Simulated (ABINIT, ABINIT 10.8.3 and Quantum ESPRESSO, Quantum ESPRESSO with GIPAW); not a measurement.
# What the valence ZORA terms do to the shieldings of AgI in space group F-43m

Aim: the absolute shielding of each site of AgI in space group F-43m by linear response (GIPAW) and by the converse method, at several levels, with their costs.

Program: ABINIT 10.8.3 and Quantum ESPRESSO with GIPAW. Level of theory: DFT, plane-wave PAW; levels as the steps name them. Results are calculated unless marked as measured.

The database entry behind the starting cell differs from later determinations by our own check (about 0.3 % short), so it need not match the best structure at ambient conditions.

### Step 1. The structure

The structure is cubic, space group F-43m (No. 216). The conventional cell has a = 6.473 Å, b = 6.473 Å, c = 6.473 Å, α = 90.00°, β = 90.00°, γ = 90.00°. Nearest to I lie 4 Ag at 2.80 Å. Nearest to Ag lie 4 I at 2.80 Å. Farther neighbours and most contacts between anions are not listed.

### Step 2. GIPAW: ground state

GIPAW goes first: it uses the crystal's symmetry and gives all sites in one run, so it is the cheaper road.

A patched development version of Quantum ESPRESSO; PAW files made with ld1.x from the pslibrary 1.0.0 recipes.

The input, scf.in:

```
&control
  calculation = 'scf'
  prefix = 'x'
  outdir = './tmp/'
  pseudo_dir = './'
/
&system
  ibrav = 0
  nat = 2
  ntyp = 2
  ecutwfc = 70
  ecutrho = 420
  nbnd = 15
/
&electrons
  conv_thr = 1.0d-10
  mixing_beta = 0.7
  electron_maxstep = 100
/
ATOMIC_SPECIES
  I 126.904 I.pbe-n-kjpaw_psl.1.0.0-gipaw.UPF
  Ag 107.868 Ag.pbe-spn-kjpaw_psl.1.0.0-gipaw.UPF
CELL_PARAMETERS angstrom
  0.00000000 3.23650000 3.23650000
  3.23650000 0.00000000 3.23650000
  3.23650000 3.23650000 0.00000000
ATOMIC_POSITIONS crystal
  I 0.75000000 0.75000000 0.75000000
  Ag 0.00000000 0.00000000 0.00000000
K_POINTS automatic
  6 6 6 0 0 0
```

On the command line:

```sh
$ mpirun -np 4 pw.x -nk 4 -in scf.in > scf.out
```

Numbers of over 12 decimals in the logs are rounded to 6 here.

Log:

```text
[...]
as large as its charge; the limit is 4.5
     Functions over the limit replaced by smooth ones with the moment of the charge, as mend_augmentation asks: 1
     This moves results (see INPUT_PW). Waves and levels in the save fit builds from 8.0dev_s219 on
     using ibrav=0 with symmetry is DISCOURAGED, use correct ibrav instead

     bravais-lattice index     =            0
     lattice parameter (alat)  =       8.6495  a.u.
     unit-cell volume          =     457.5657 (a.u.)^3
     number of atoms/cell      =            2
     number of atomic types    =            2
     number of electrons       =        26.00
     number of Kohn-Sham states=           15
     kinetic-energy cutoff     =      70.0000  Ry
     charge density cutoff     =     420.0000  Ry
     scf convergence threshold =      1.0E-10
     mixing beta               =       0.7000
     number of iterations used =            8  plain     mixing
     Exchange-correlation= SLA-PW-PBX-PBC
                           (   1   4   3   4   0   0   0)
[...]
I                 7.00   126.90400     I ( 1.00)
     Ag               19.00   107.86800     Ag( 1.00)

     24 Sym. Ops. (no inversion) found
[...]
number of k points=    16
[...]
Dense  grid:    66299 G-vectors     FFT dimensions: (  60,  60,  60)

     Smooth grid:    36085 G-vectors     FFT dimensions: (  48,  48,  48)

     Check: negative core charge=   -0.000014

     Initial potential from superposition of free atoms

     starting charge      25.9996, renormalised to      26.0000
     Starting wfcs are   14 atomic +    1 random wfcs

     Self-consistent Calculation

     iteration #  1     ecut=    70.00 Ry     beta= 0.70
     Davidson diagonalization with overlap
     ethr =  1.00E-02,  avg # of iterations =  4.8

     Threshold (ethr) on eigenvalues was too large:
     Diagonalizing with lowered threshold

     Davidson diagonalization with overlap
     ethr =  6.40E-04,  avg # of iterations =  1.7

     total energy              =    -936.25136695 Ry
     estimated scf accuracy    <       0.16268003 Ry

     iteration #  2     ecut=    70.00 Ry     beta= 0.70
     Davidson diagonalization with overlap
     ethr =  6.26E-04,  avg # of iterations =  2.7

     total energy              =    -936.28444495 Ry
     estimated scf accuracy    <       0.21878728 Ry

     iteration #  3     ecut=    70.00 Ry     beta= 0.70
[...]
total energy              =    -936.33352770 Ry
     estimated scf accuracy    <       0.00091531 Ry

[...]
total energy              =    -936.33389672 Ry
[...]
iteration #  8     ecut=    70.00 Ry     beta= 0.70
     Davidson diagonalization with overlap
     ethr =  1.35E-09,  avg # of iterations =  2.3

     total energy              =    -936.33389680 Ry
     estimated scf accuracy    <          1.9E-09 Ry

     iteration #  9     ecut=    70.00 Ry     beta= 0.70
     Davidson diagonalization with overlap
     ethr =  7.40E-12,  avg # of iterations =  4.2

     The highest empty levels of an scf can be off by 1 eV or more

     End of self-consistent calculation
     [one-electron energies left out]

     highest occupied, lowest unoccupied level (ev):     5.7735    7.1143

!    total energy              =    -936.33389680 Ry
     total all-electron energy =    -24865.203441 Ry
     estimated scf accuracy    <          2.0E-11 Ry

     The total energy is the sum of the following terms:
     one-electron contribution =    -230.08799927 Ry
     hartree contribution      =     122.97827955 Ry
     xc contribution           =     -64.62434832 Ry
     ewald contribution        =    -171.11467248 Ry
     one-center paw contrib.   =    -593.48515629 Ry

     convergence has been achieved in   9 iterations
[...]
JOB DONE.
```

Elapsed: 11 s, on 4 MPI ranks of Arm Neoverse V1, shared host; peak memory 0.55 GiB; 46 s of CPU time.

### Step 3. GIPAW: response

The input, nmr.in:

```
&inputgipaw
  job = 'nmr'
  prefix = 'x'
  tmp_dir = './tmp/'
  restart_mode = 'from_scratch'
  verbosity = 'low'
  q_gipaw = 0.01
  spline_ps = .true.
  conv_threshold = 1.0d-11
  use_nmr_macroscopic_shape = .false.
  pawproj(1) = .true.
  pawproj(2) = .true.
/
```

On the command line:

```sh
$ mpirun -np 4 gipaw.x -in nmr.in > nmr.out
```

Log:

```text
[banner, memory and clock lines left out]
[a note of our patched build left out]

     Parallelizing q-star over 1 images

     IMPORTANT: XC functional enforced from input :
     Exchange-correlation= PBE
                           (   1   4   3   4   0   0   0)
     Any further DFT definition will be discarded
     Please, verify this is what you really want

     In I.pbe-n-kjpaw_psl.1.0.0-gipaw.UPF the largest augmentation function (projectors 1 and 4, L = 1) is 6.9 times
     as large as its charge; the limit is 4.5
     Functions over the limit replaced by smooth ones with the moment of the charge, as in the saved run: 1

     Check: negative core charge=   -0.000014
[...]
alpha_pv=    181.2362 eV

     spline_ps is .false., expect some extrapolation errors

     q-space interpolation up to    84.00 Rydberg

     GIPAW job: nmr
     NMR macroscopic correction: no
[...]
Computing the magnetic susceptibility     isolve=0    ethr=  0.1000E-10
     Starting from scratch
     k-point #    1 of    16      pool #  1    cpu time:       1.0
[...]
End of magnetic susceptibility calculation

     f-sum rule (1st term):
           -25.4500          0.0000          0.0000
            -0.0000        -25.4500         -0.0000
             0.0000         -0.0000        -25.4500

     f-sum rule (2nd term):
            -2.1695         -0.0000         -0.0000
            -0.0000         -2.1695         -0.0000
            -0.0000         -0.0000         -2.1695

     f-sum rule (should be   -27.5726):
           -27.6195          0.0000          0.0000
            -0.0000        -27.6195         -0.0000
             0.0000         -0.0000        -27.6195

[... susceptibilities left out ...]
     Contributions to the NMR chemical shifts: -------------------------------

     Macroscopic shape contribution in ppm:                    0.00
             0.0000          0.0000          0.0000
             0.0000          0.0000          0.0000
             0.0000          0.0000          0.0000

     Core contribution in ppm:

     Atom  1  I   pos: (  1.060660  1.060660  1.060660)  core sigma:        5697.05
     Atom  2  Ag  pos: (  0.000000  0.000000  0.000000)  core sigma:        4475.74

     Bare contribution in ppm:

     Atom  1  I   pos: (  1.060660  1.060660  1.060660)  bare sigma:          43.00
[...]
Atom  2  Ag  pos: (  0.000000  0.000000  0.000000)  bare sigma:         258.05
[...]
Diamagnetic contribution in ppm:

     Atom  1  I   pos: (  1.060660  1.060660  1.060660)  dia sigma:          -1.78
[...]
Atom  2  Ag  pos: (  0.000000  0.000000  0.000000)  dia sigma:          -9.43
[...]
Paramagnetic contribution in ppm:

     Atom  1  I   pos: (  1.060660  1.060660  1.060660)  para sigma:       -2187.76
[...]
Atom  2  Ag  pos: (  0.000000  0.000000  0.000000)  para sigma:       -2205.81
[...]
Paramagnetic US occ-occ contribution in ppm:

     Atom  1  I   pos: (  1.060660  1.060660  1.060660)  para_oo sigma:          -8.86
[...]
Atom  2  Ag  pos: (  0.000000  0.000000  0.000000)  para_oo sigma:           3.63
[...]
Paramagnetic US L_R Q_R contribution in ppm:

     Atom  1  I   pos: (  1.060660  1.060660  1.060660)  para_lq sigma:         858.62
[...]
Atom  2  Ag  pos: (  0.000000  0.000000  0.000000)  para_lq sigma:          83.81
[...]
Total NMR chemical shifts in ppm: ---------------------------------------
     (adopting the Simpson convention for anisotropy and asymmetry)-----------

     Atom  1  I   pos: (  1.060660  1.060660  1.060660)  Total sigma:        4400.27
[...]
I       1    anisotropy:     -0.00    eta:    0.0000
[...]
Atom  2  Ag  pos: (  0.000000  0.000000  0.000000)  Total sigma:        2605.99
[...]
Ag      2    anisotropy:      0.00    eta:    0.0000
[...]
```

Elapsed: 2.4 min, on 4 MPI ranks; peak memory 0.39 GiB; 9.4 min of CPU time.

(Continued in part 2 of 2.)

[Banner, clock, file and dataset-listing lines were taken out of the logs.]

[Logs are printed without paths, hosts, clocks, repeated set-up lines and the standing remarks that a program may print on its own settings, such as how far it seeks lower states.]

[Hosts, paths, dates, database ids (printed as entryN), source tags and the programs' standing remarks are cut or masked in the printed files.]

[This study's Quantum ESPRESSO runs used a patched development version (8.0dev).]
